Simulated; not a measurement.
# Magnetic state of GdInAu from several starts

A self-consistent run ends on one state, which hangs on the start. Several orders of GdInAu are therefore started and their energies compared.

Program: an electronic-structure code. Level of theory: PBE with U = 6 eV on Gd f; plane-wave spin-polarised DFT, collinear, PAW, self-consistent single point; PAW set soft_1. Results are calculated unless marked as measured.

### 1. The structure

The structure is hexagonal, space group P-62m (No. 189). Conventional cell: a = 7.693 Å, b = 7.693 Å, c = 3.991 Å, α = 90.00°, β = 90.00°, γ = 120.00°. Gd has 5 Au at 3.06 to 3.19 Å and 6 In at 3.29 to 3.42 Å nearest. Nearest to In lie 4 Au at 2.74 to 2.96 Å and 2 In at 3.26 Å and 6 Gd at 3.29 to 3.42 Å. Au has 3 In at 2.96 Å and 6 Gd at 3.06 Å nearest. Nearest to Au lie 6 In at 2.74 Å and 3 Gd at 3.19 Å. Farther neighbours are not listed.

### 2. Start 1: ferro +++

The first start has every moment pointing the same way.

Contents of input.yaml:

```yaml
crystal:
  lattice:
    - [7.693, 0.0, 0.0]
    - [-3.8465, 6.6623334313, 0.0]
    - [0.0, 0.0, 3.991]
  atoms:
    - { symbol: Gd, position: [0.585, 0.0, 0.5], spin: 7.0 }
    - { symbol: Gd, position: [0.415, 0.415, 0.5], spin: 7.0 }
    - { symbol: Gd, position: [0.0, 0.585, 0.5], spin: 7.0 }
    - { symbol: In, position: [0.245, 0.0, 0.0] }
    - { symbol: In, position: [0.755, 0.755, 0.0] }
    - { symbol: In, position: [0.0, 0.245, 0.0] }
    - { symbol: Au, position: [0.3333333333, 0.6666666667, 0.0] }
    - { symbol: Au, position: [0.6666666667, 0.3333333333, 0.0] }
    - { symbol: Au, position: [0.0, 0.0, 0.5] }
magnetization:
  spin_polarized: true
kpoints:
  mp_grid: { grid: [8, 8, 8] }
hamiltonian:
  xc: pbe
  hubbard:
    sites: [{ species: Gd, l: f, u_eff: 6.0 }]
    projectors: ortho-atomic
  pseudopotentials: { kind: paw, paw: { folder: soft_1 } }
scf:
  occupations: { method: fermi_dirac, width: 0.05 }
  lower_state_search: "off"
checkpoint:
  write: ground.run
  compress: false
  write_wavefunctions: false
  write_every: 100000
output:
  write_density: true
  write_potential: true
  elf: true
  volumetric_format: npy
```

Launch:

```
$ dft run input.yaml --threads 8 --pin off --max-ram 15360MiB --backend cpu --events-out ev --progress --plain --runs-dir out
```

Numbers of over 12 decimals in the logs are rounded to 6 here.

The program printed:

```text
Engine: dft, aarch64-unknown-linux-gnu
Pseudopotentials: kind: paw
Pseudopotential: Gd, paw, valence charge 18, recommended cutoff 420 eV (normal), soft_1/Gd.paw
Pseudopotential: In, paw, valence charge 13, recommended cutoff 420 eV (normal), soft_1/In.paw
Pseudopotential: Au, paw, valence charge 19, recommended cutoff 420 eV (normal), soft_1/Au.paw
Functional definition: PBE
  parameter kappa = 0.804
  parameter beta = 0.066725
  exchange = pbe_x(kappa = kappa, mu = beta*pi^2/3)
  correlation = pbe_c(beta = beta)
Crystal: 9 atoms, lattice volume = 204.552 Å³
Basis set: ecut = 420 eV, 4039 PW (Γ)
Bands: 103, of which v1, the nominal top of the filled ones, is band 75 counted from 1 (74 counted from 0)
Symmetry: 12 space group operations
Space group: P-62m (ITA 189), of the structure as read, at distance tolerance 5.9e-5 Å
Magnetic group: BNS 189.221 (UNI 1451), of the structure as read, at distance tolerance 5.9e-5 Å
k-points: 50 of 512 (time reversal used)
Non-local potential: Gd, projectors of the file, l = 0: 3, l = 1: 2, l = 2: 2, l = 3: 3
Non-local potential: In, projectors of the file, l = 0: 2, l = 1: 2, l = 2: 2, l = 3: 1
Non-local potential: Au, projectors of the file, l = 0: 3, l = 1: 2, l = 2: 2, l = 3: 1
PAW form: soft (Blöchl's): semilocal exchange-correlation on the pseudo side does not see the compensation charge
PAW one-centre angular grid: Gd, 590 points (default); XC on 64 Gauss nodes
PAW one-centre angular grid: In, 590 points (default); XC on 64 Gauss nodes
PAW one-centre angular grid: Au, 590 points (default); XC on 64 Gauss nodes
Initial density: superposition of atomic densities (chi_scale 0.1, normalization cell, long waves kept (reshape's long-wave potential 0.03 eV rms))
Starting moments: Σ|m| = 21 μB on 3 of 9 sites
Initial wavefunctions: pseudopotential atomic-orbital guess
Functional: x = pbe(κ = 0.804, μ = 0.219515), c = pbe(β = 0.066725)
SCF iter   1: F=—  HF=-84298.623590 eV  |F-HF|=—  |Δ(HF+E_count)|=         —  Δρ=5.68e-1 (↑2.75e-1 ↓5.68e-1)  dr2=2.18e3  dr2_m=6.32e1  M=4.678 μB ∫|m|=5.397 μB  β_m=0.30  ethr=3.10e-3  ⟨swp⟩=6.0  Hψ=35632  notcnv=0  defer=6
preconditioner: auto → Kerker (q_TF=auto, 2.591 Å⁻¹)  [metal: Δε(μ)=0.003 eV  Ē_g=11.870 eV  σ=0.050 eV  W_gap=0.02  n_scr=68 (ndim 8)  ℏωp=28.4 eV  f_vac=0.000  D(μ)=21.39/eV (n_scr^D=280)]
spin=Collinear: Kerker preconditioning applied to the charge; magnetization (m = ρ↑ − ρ↓) channel mixes plain (no charge-response kernel on spin).
SCF iter   2: F=—  HF=-84464.977111 eV  |F-HF|=—  |Δ(HF+E_count)|=    1.66e2  Δρ=6.18e-1 (↑6.18e-1 ↓3.42e-1)  dr2=1.77e3  dr2_m=4.10e1  M=1.944 μB ∫|m|=2.385 μB  β_m=0.30  ethr=3.10e-3  ⟨swp⟩=11.5  Hψ=40744  notcnv=0  defer=1514
SCF iter   3: F=—  HF=-84236.920198 eV  |F-HF|=—  |Δ(HF+E_count)|=    2.28e2  Δρ=3.10e-1 (↑2.11e-1 ↓3.10e-1)  dr2=1.60e1  dr2_m=1.27e2  M=21.579 μB ∫|m|=21.777 μB  β_m=1.00  ethr=3.10e-3  ⟨swp⟩=5.8  Hψ=31623  notcnv=0  defer=1145
SCF iter   4: F=—  HF=-84213.626720 eV  |F-HF|=—  |Δ(HF+E_count)|=    2.33e1  Δρ=5.51e-2 (↑1.29e-2 ↓5.51e-2)  dr2=4.63e0  dr2_m=1.41e0  M=21.914 μB ∫|m|=22.315 μB  β_m=1.00  ethr=3.10e-3  ⟨swp⟩=5.4  Hψ=27538  notcnv=0  defer=1005
SCF iter   5: F=—  HF=-84231.529596 eV  |F-HF|=—  |Δ(HF+E_count)|=    1.79e1  Δρ=6.22e-3 (↑5.66e-3 ↓6.22e-3)  dr2=1.65e-1  dr2_m=3.03e-2  M=21.773 μB ∫|m|=22.104 μB  β_m=0.30  ethr=3.09e-3  ⟨swp⟩=4.5  Hψ=28164  notcnv=0  defer=1080
Mixer restart at iter 5: flushing history
spin-set hold released at iteration 5 (site moments contracting): the magnetisation degrees of freedom join the quasi-Newton model from the next iteration; the mixer history was flushed
SCF iter   6: F=—  HF=-84241.998684 eV  |F-HF|=—  |Δ(HF+E_count)|=    1.05e1  Δρ=7.25e-3 (↑3.63e-3 ↓7.25e-3)  dr2=2.59e-1  dr2_m=9.59e-3  M=21.788 μB ∫|m|=22.149 μB  β_m=0.63  ethr=1.10e-4  ⟨swp⟩=4.7  Hψ=25085  notcnv=0  defer=882
SCF iter   7: F=—  HF=-84251.490319 eV  |F-HF|=—  |Δ(HF+E_count)|=    9.49e0  Δρ=5.49e-3 (↑3.33e-3 ↓5.49e-3)  dr2=1.14e-1  dr2_m=3.82e-3  M=21.719 μB ∫|m|=22.040 μB  β_m=0.53  ethr=1.10e-4  ⟨swp⟩=5.0  Hψ=25439  notcnv=0  defer=861
SCF iter   8: F=—  HF=-84251.291757 eV  |F-HF|=—  |Δ(HF+E_count)|=   1.99e-1  Δρ=2.92e-3 (↑2.01e-3 ↓2.92e-3)  dr2=1.06e-2  dr2_m=9.90e-3  M=21.693 μB ∫|m|=22.003 μB  β_m=0.74  ethr=7.57e-5  ⟨swp⟩=4.8  Hψ=25527  notcnv=0  defer=847
SCF iter   9: F=—  HF=-84251.293757 eV  |F-HF|=—  |Δ(HF+E_count)|=   2.00e-3  Δρ=8.12e-4 (↑8.12e-4 ↓7.95e-4)  dr2=4.31e-3  dr2_m=7.53e-4  M=21.684 μB ∫|m|=21.987 μB  β_m=0.87  ethr=7.09e-6  ⟨swp⟩=2.6  Hψ=15624  notcnv=0  defer=848
SCF iter  10: F=—  HF=-84251.294305 eV  |F-HF|=—  |Δ(HF+E_count)|=   5.48e-4  Δρ=1.77e-4 (↑1.59e-4 ↓1.77e-4)  dr2=5.00e-4  dr2_m=3.11e-6  M=21.677 μB ∫|m|=21.977 μB  β_m=0.94  ethr=2.88e-6  ⟨swp⟩=2.6  Hψ=17848  notcnv=0  defer=848
SCF iter  11: F=—  HF=-84251.294249 eV  |F-HF|=—  |Δ(HF+E_count)|=   5.62e-5  Δρ=3.18e-5 (↑2.75e-5 ↓3.18e-5)  dr2=2.94e-5  dr2_m=2.30e-7  M=21.673 μB ∫|m|=21.972 μB  β_m=0.97  ethr=3.33e-7  ⟨swp⟩=2.3  Hψ=13789  notcnv=0  defer=848
SCF iter  12: F=—  HF=-84251.294328 eV  |F-HF|=—  |Δ(HF+E_count)|=   7.92e-5  Δρ=1.27e-5 (↑1.06e-5 ↓1.27e-5)  dr2=2.04e-6  dr2_m=5.38e-8  M=21.672 μB ∫|m|=21.971 μB  β_m=0.97  ethr=1.96e-8  ⟨swp⟩=2.0  Hψ=16327  notcnv=0  defer=848
SCF iter  13: F=—  HF=-84251.294327 eV  |F-HF|=—  |Δ(HF+E_count)|=   6.75e-7  Δρ=4.08e-6 (↑3.95e-6 ↓4.08e-6)  dr2=1.62e-7  dr2_m=4.40e-9  M=21.672 μB ∫|m|=21.971 μB  β_m=0.92  ethr=1.36e-9  ⟨swp⟩=2.0  Hψ=14570  notcnv=0  defer=848
SCF iter  14: F=-84251.294327 eV  HF=-84251.294327 eV  |F-HF|=6.75e-9  |Δ(HF+E_count)|=   2.13e-8  Δρ=1.32e-6 (↑1.26e-6 ↓1.32e-6)  dr2=1.68e-8  dr2_m=7.08e-11  M=21.672 μB ∫|m|=21.971 μB  ethr=6.67e-11  ⟨swp⟩=13.1  Hψ=48576  notcnv=0
SCF 1 converged in 14 iterations: F = -84251.294327 eV  dr2 = 1.68e-8
  greatest PAW one-centre occupation: 1.000 electrons in one spin orbital (limit 2), on the Au atom at site 6 (counted from 0), in its partial waves of l = 0
SCF converged after 14 iterations
Magnetization: 21.6717 μB (85.8358 up, 64.1642 down)
Absolute magnetization: 21.9749 μB (∫|ρ↑−ρ↓|, with the PAW one-centre terms)
Spin contamination: 0.0433 ħ² per cell (⟨S²⟩ above its minimum at these occupations)
Per-site moments (μB) at R_I (Å): [(7.094151, 1.260757), (7.094151, 1.260757), (7.094151, 1.260757), (-0.015613, 1.132268), (-0.015613, 1.132268), (-0.015613, 1.132268), (-0.00629234, 1.222294), (-0.00629234, 1.222294), (-0.016024, 1.132268)]
Free energy (F): -84251.294327 eV
Harris-Foulkes:  -84251.294327 eV  (|F-HF|=6.75e-9)
Internal energy: -84251.269065 eV  (E = F + TS)
E sigma→0 (E₀):  -84251.281696 eV
Entropy (-TS):   -0.025263 eV (-2.807 meV/atom)
Fermi energy:    15.444430 eV
--- Per-component energies (eV) ---
  E_band       = -857.004781
  E_kinetic    = 3467.031317
  E_local      = -15191.785656  (includes V_loc(G=0)·N_el)
  E_nonlocal   = 2604.683203
  E_hartree    = 6359.599973
  E_xc         = -1733.054149
  E_vxc        = -1716.816154  (∫ρ·V_xc dr)
  E_hubbard    = 0.303605  (on-site DFT+U / exact-exchange correction)
  E_vhub       = -62.571629  (the Hubbard potential's part of the band-sum identity)
  E_paw        = -61337.881243  (= ΣΔE_a)
  E_vpaw       = -2676.747811  (= ΣTr[D̂ρ^β])
  E_aug_tail   = 0.005230  (compensation charges beyond the density's cutoff)
  E_ewald      = -18420.171344
  E_smearing   = -0.025263  (= −TS)
  E_closure    = 0.000000  (closes the sum)
  Σ components = -84251.294327   (vs F -84251.294327, Δ=0.00e0)
--- Band table (eV; the first three rows and the last of 100) ---
  k-point 0 ↑: bands = [... 71 lower, 10.4190, 10.4750, 10.4750, 10.5285, 10.8184, 10.8184, 11.3453, 11.6411, ... 24 higher]
  k-point 1 ↑: bands = [... 71 lower, 10.4713, 10.5175, 10.5191, 10.5191, 10.7339, 10.7339, 11.2164, 11.7417, ... 24 higher]
  k-point 2 ↑: bands = [... 71 lower, 10.5319, 10.5612, 10.5612, 10.6493, 10.6493, 10.6939, 10.9426, 11.9357, ... 24 higher]
  k-point 49 ↓: bands = [... 71 lower, 17.9930, 18.1291, 18.1305, 18.1328, 18.1645, 18.1657, 18.1924, 18.1958, ... 24 higher]
Occupation matrices written to <dir>
```

It took 65 s on 8 threads of Arm Neoverse V2, shared host; peak memory 2.2 GiB.

Site moment by atom:

| atom | site moment (μB) |
| --- | --- |
| Gd1 | 7.09 |
| Gd2 | 7.09 |
| Gd3 | 7.09 |
| In4 | -0.02 |
| In5 | -0.02 |
| In6 | -0.02 |
| Au7 | -0.01 |
| Au8 | -0.01 |
| Au9 | -0.02 |

The run ends ferromagnetic, with moments up to 7.09 μB.

Spin density in the ac plane at fractional y = 0.000, with atoms of Gd and In and Au within 0.2 Å of it.

Ten even steps from '_' (0 e/Å³) to '@' (14 e/Å³), each cell a mean:
```
__________________________________________
__________________________________________
__________________________________________
______________________..::..______________
______________________==@@++______________
______________________--**--______________
__________________________________________
__________________________________________
__________________________________________
__________________________________________
```
Columns run along a (7.7 Å), rows up along c (4.0 Å). Atoms in or near the plane, at fractional coordinates: Gd at (0.58, 0.50), In at (0.24, 0.00), Au at (0.00, 0.50).

Valence density in the ac plane at fractional y = 0.000, with atoms of Gd and In and Au within 0.2 Å of it. It is the smooth field of the valence electrons, not physical close to the nuclei.

Ten even steps from '_' (0 e/Å³) to '@' (15 e/Å³), each cell a mean:
```
______..--++--____________________________
________....______________________________
__________________________________________
==::__________________::==--__________..--
@@++..______________..**@@**..________--##
##==..______________..==##++..________::**
::..__________________..::..____________::
__________________________________________
________::--::____________________________
______..==**==..__________________________
```
Columns run along a (7.7 Å), rows up along c (4.0 Å). Atoms in or near the plane, at fractional coordinates: Gd at (0.58, 0.50), In at (0.24, 0.00), Au at (0.00, 0.50).

ELF in the ac plane at fractional y = 0.000, with atoms of Gd and In and Au within 0.2 Å of it. It is the smooth field of the valence electrons, not physical close to the nuclei.

Ten even steps from '0' (0.00) to '9' (0.79), each cell a mean:
```
222200023321111233322
333222233211110133333
544322332136773124444
764343331279998224456
975334311497169424568
865334321398589424457
654333331158996124445
433322333113431124433
332210133311001233333
222200023332112333322
```
Columns run along a (7.7 Å), rows up along c (4.0 Å). Atoms in or near the plane, at fractional coordinates: Gd at (0.58, 0.50), In at (0.24, 0.00), Au at (0.00, 0.50).

### 3. Order 2, typed as ferri ++−

Opposed moments come next; the k mesh has the same density, so that energies compare.

input.yaml: that of step 2 with these lines changed.

```diff
@@ -8,3 +8,3 @@
     - { symbol: Gd, position: [0.415, 0.415, 0.5], spin: 7.0 }
-    - { symbol: Gd, position: [0.0, 0.585, 0.5], spin: 7.0 }
+    - { symbol: Gd, position: [0.0, 0.585, 0.5], spin: -7.0 }
     - { symbol: In, position: [0.245, 0.0, 0.0] }
@@ -33,6 +33 @@
   write_every: 100000
-output:
-  write_density: true
-  write_potential: true
-  elf: true
-  volumetric_format: npy
```

The program printed:

```text
[...]
Crystal: 9 atoms, lattice volume = 204.552 Å³
Basis set: ecut = 420 eV, 4039 PW (Γ)
Bands: 103, of which v1, the nominal top of the filled ones, is band 75 counted from 1 (74 counted from 0)
Symmetry: 4 space group operations
[...]
k-points: 105 of 512 (time reversal used)
[...]
Starting moments: Σ|m| = 21 μB on 3 of 9 sites
[...]
SCF iter   1: F=—  HF=-84298.894191 eV  |F-HF|=—  |Δ(HF+E_count)|=         —  Δρ=4.90e-1 (↑3.98e-1 ↓4.90e-1)  dr2=2.19e3  dr2_m=6.31e1  M=1.574 μB ∫|m|=5.545 μB  β_m=0.30  ethr=3.10e-3  ⟨swp⟩=6.0  Hψ=76442  notcnv=0  defer=14
[...]
SCF iter  14: F=-84251.299323 eV  HF=-84251.299324 eV  |F-HF|=2.18e-8  |Δ(HF+E_count)|=   2.33e-7  Δρ=2.46e-6 (↑2.46e-6 ↓2.37e-6)  dr2=5.84e-8  dr2_m=4.36e-10  M=7.243 μB ∫|m|=21.960 μB  ethr=6.67e-11  ⟨swp⟩=13.2  Hψ=141798  notcnv=0
SCF 1 converged in 14 iterations: F = -84251.299323 eV  dr2 = 5.84e-8
[...]
SCF converged after 14 iterations
Magnetization: 7.2426 μB (78.6213 up, 71.3787 down)
Absolute magnetization: 21.9690 μB (∫|ρ↑−ρ↓|, with the PAW one-centre terms)
[...]
Per-site moments (μB) at R_I (Å): [(7.104687, 1.260757), (7.104687, 1.260757), (-7.112249, 1.260757), (-0.00402022, 1.132268), (-0.00402022, 1.132268), (-0.00572489, 1.132268), (-0.00080205, 1.222294), (-0.00080205, 1.222294), (-0.00421621, 1.132268)]
Free energy (F): -84251.299323 eV
[...]
Internal energy: -84251.271247 eV  (E = F + TS)
E sigma→0 (E₀):  -84251.285285 eV
Entropy (-TS):   -0.028076 eV (-3.120 meV/atom)
Fermi energy:    15.442535 eV
[...]
Occupation matrices written to <dir>
```

It took 2.1 min on 8 threads; peak memory 3.8 GiB.

Site moment by atom:

| atom | site moment (μB) |
| --- | --- |
| Gd1 | 7.10 |
| Gd2 | 7.10 |
| Gd3 | -7.11 |
| In4 | 0.00 |
| In5 | 0.00 |
| In6 | -0.01 |
| Au7 | 0.00 |
| Au8 | 0.00 |
| Au9 | 0.00 |

The run ends ferrimagnetic, with moments up to 7.11 μB, 0.555 meV an atom below the first run in free energy.

### 4. Ranking

Lowest of the starts tried; no proof of the ground state. Ranking, by row:

| typed order | final state | order kept | energy over the lowest (meV an atom) | energy (meV a magnetic atom) | largest moment (μB) | net moment (μB a cell) | atoms |
| --- | --- | --- | --- | --- | --- | --- | --- |
| ferri ++- | ferrimagnetic | yes | 0 | 0 | 7.112 | 7.243 | 9 |
| ferro +++ | ferromagnetic | yes | 0.555 | 1.665 | 7.094 | 21.67 | 9 |

### 5. Outcome

- lowest state found: ferrimagnetic (typed ferri ++−)
- largest site moment in that state: 7.11 μB
- net moment a cell in that state: 7.24 μB
- next state: ferromagnetic, 1.67 meV a magnetic atom higher

What this shows: Of the runs that finished, the ferrimagnetic state from the start «ferri ++−» lies lowest, with moments up to 7.11 μB, 1.7 meV a magnetic atom below the next, a ferromagnetic state. The two lowest states lie so close that the mesh, the functional or spin–orbit coupling could swap them. The moments on Gd change by no more than 1 % between the orders, so they keep their size. A coupling run on the lowest state with moments reads a negative rotation (-16 meV a cell at q = (0.33, 0.33, -0.50) of its cell, a point of a coarse mesh), so another order, collinear or not, may lie lower; for orders in the ranking the self-consistent energies outweigh this reading. These are free energies at a smearing of 0.05 eV; extrapolated to zero width the step to the next state is 1.20 meV a magnetic atom.

To bear in mind: Only free energies at a smearing of 0.05 eV are compared; with states at the Fermi level the differences shift at zero width. Only 2 distinct end states were reached, which is no proof of the ground state: further patterns and wavevectors are not in the ranking. The cell is a database entry; whether it is the phase that this substance takes at low temperature was not checked, so the results belong to this structure alone. The program's own search for lower states was off in the run that this rests on. The 4f shell is half filled, so it carries no orbital moment to first order.

[Logs and program files are shortened in this print: banners, set-up blocks, solver, clock and traceback lines can be left out without a mark of their own.]

[Logs are printed without paths, hosts, clocks, repeated set-up lines and the standing remarks that a program may print on its own settings, such as how far it seeks lower states.]

[Hosts, paths, dates, database ids (printed as entryN), source tags and the programs' standing remarks are cut or masked in the printed files.]

[Where a cell is said to come from a database of computed structures, the database is the Materials Project.]
